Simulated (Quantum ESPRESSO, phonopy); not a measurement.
# GaP: zero-point energy against volume, fitted and tested on a withheld row

System: GaP, 1 Ga and 1 P in the cell, space group F-43m. From the study “GaP (F-43m): phonons against volume”.

Method: DFT PBE+D3(BJ), scalar-relativistic, plane waves, GBRV ultrasoft pseudopotentials (Quantum ESPRESSO 7.5). Settings shared by all rows: cutoff 45 Ry. The q-mesh is coarse, and the expansion can converge slowly with it. The printed pressures lie 0.46 GPa below −dE/dV of the same runs on average, in a series that spans 6.5 GPa: energy and stress disagree, as they do when the basis is incomplete, so the pressures are not converged.

Results; the value marked ? is withheld:

```tsv
volume (Å³/atom)	zero-point energy (meV/atom)
19.482	47.575
19.783	46.850
20.084	?
20.386	45.440
20.687	44.750
21.089	43.845
```

**Question.** What zero-point energy should the row at volume = 20.084 Å³/atom hold? Fit a suitable law to the other rows.

**Law.** The zero-point energy is half the sum of ħω, so with a mean Grüneisen parameter its logarithm is a straight line in u = ln(V/20.386). In symbols, ln E_zp = c0 + c1 u, with zero-point energy in meV/atom.

**Fit.** Least squares on 5 rows: the means are -0.0053644 for u and 3.8215 for ln E_zp; the sums about the means are Sxx = 0.00417912 and Sxy = -0.00429845. So c1 = Sxy/Sxx = -1.02855 and c0 = 3.8215 − c1 × (-0.0053644) = 3.81598.

```tsv
volume (Å³/atom)	u	ln E_zp	computed	fit	computed − fit
19.482	-0.045357	3.8623	47.575	47.5904	-0.0154
19.783	-0.030025	3.8470	46.850	46.8458	0.0042
20.386	0	3.8164	45.440	45.4212	0.0188
20.687	0.014657	3.8011	44.750	44.7416	0.0084
21.089	0.033903	3.7807	43.845	43.8647	-0.0197
```

The slope gives a mean γ = −c1 = 1.03, weighted by frequency.

**Prediction.** At volume = 20.084 Å³/atom, u = -0.014925, the fit gives ln E_zp = 3.8313, so the law predicts 46.1239 meV/atom. The computed value is 46.145 meV/atom, 0.0211 above the prediction (under 0.1 % of it). The row lies between fitted rows, so this is an interpolation.

Wall times in the study that this comes from, which may hold more runs than are used here (PBE+D3(BJ), GaP, cutoff 45 Ry), on shared hosts:

| program | run | atoms | k-mesh | supercell | hardware | runs | wall time |
| --- | --- | --- | --- | --- | --- | --- | --- |
| Quantum ESPRESSO's pw.x | SCF | 2 | 6×6×6 | – | 8 MPI ranks of Arm Neoverse V2 | 1 | 2 s |
| Quantum ESPRESSO's pw.x | cell relaxation | 2 | 8×8×8 | – | 8 MPI ranks of Arm Neoverse V2 | 1 | 9.7 s |
| Quantum ESPRESSO's pw.x | SCF | 2 | 8×8×8 | – | 8 MPI ranks of Arm Neoverse V2 | 6 | 3.2 to 3.3 s each |
| Quantum ESPRESSO's d3hess.x | Hessian of the dispersion term | 2 | 8×8×8 | – | 1 thread of Arm Neoverse V2 | 4 | 1.6 to 1.7 s each |
| Quantum ESPRESSO's ph.x | phonons by linear response | 2 | 8×8×8 | – | 8 MPI ranks of Arm Neoverse V2 | 6 | 47 to 52 s each |
| Quantum ESPRESSO's pw.x | SCF | 16 in the unit cell | 3×3×3 | 2×2×2 | 4 MPI ranks of Arm Neoverse V2 | 7 | 2.6 to 2.8 min each |

Each time is that of one step. Some steps read the files of earlier runs, which need not all be listed here.

[Logs are printed without paths, hosts, clocks, repeated set-up lines and the standing remarks that a program may print on its own settings, such as how far it seeks lower states.]

[Hosts, paths, dates, database ids (printed as entryN), source tags and the programs' standing remarks are cut or masked in the printed files.]

[A step with changed settings may run another functional than the one named; its input shows which.]
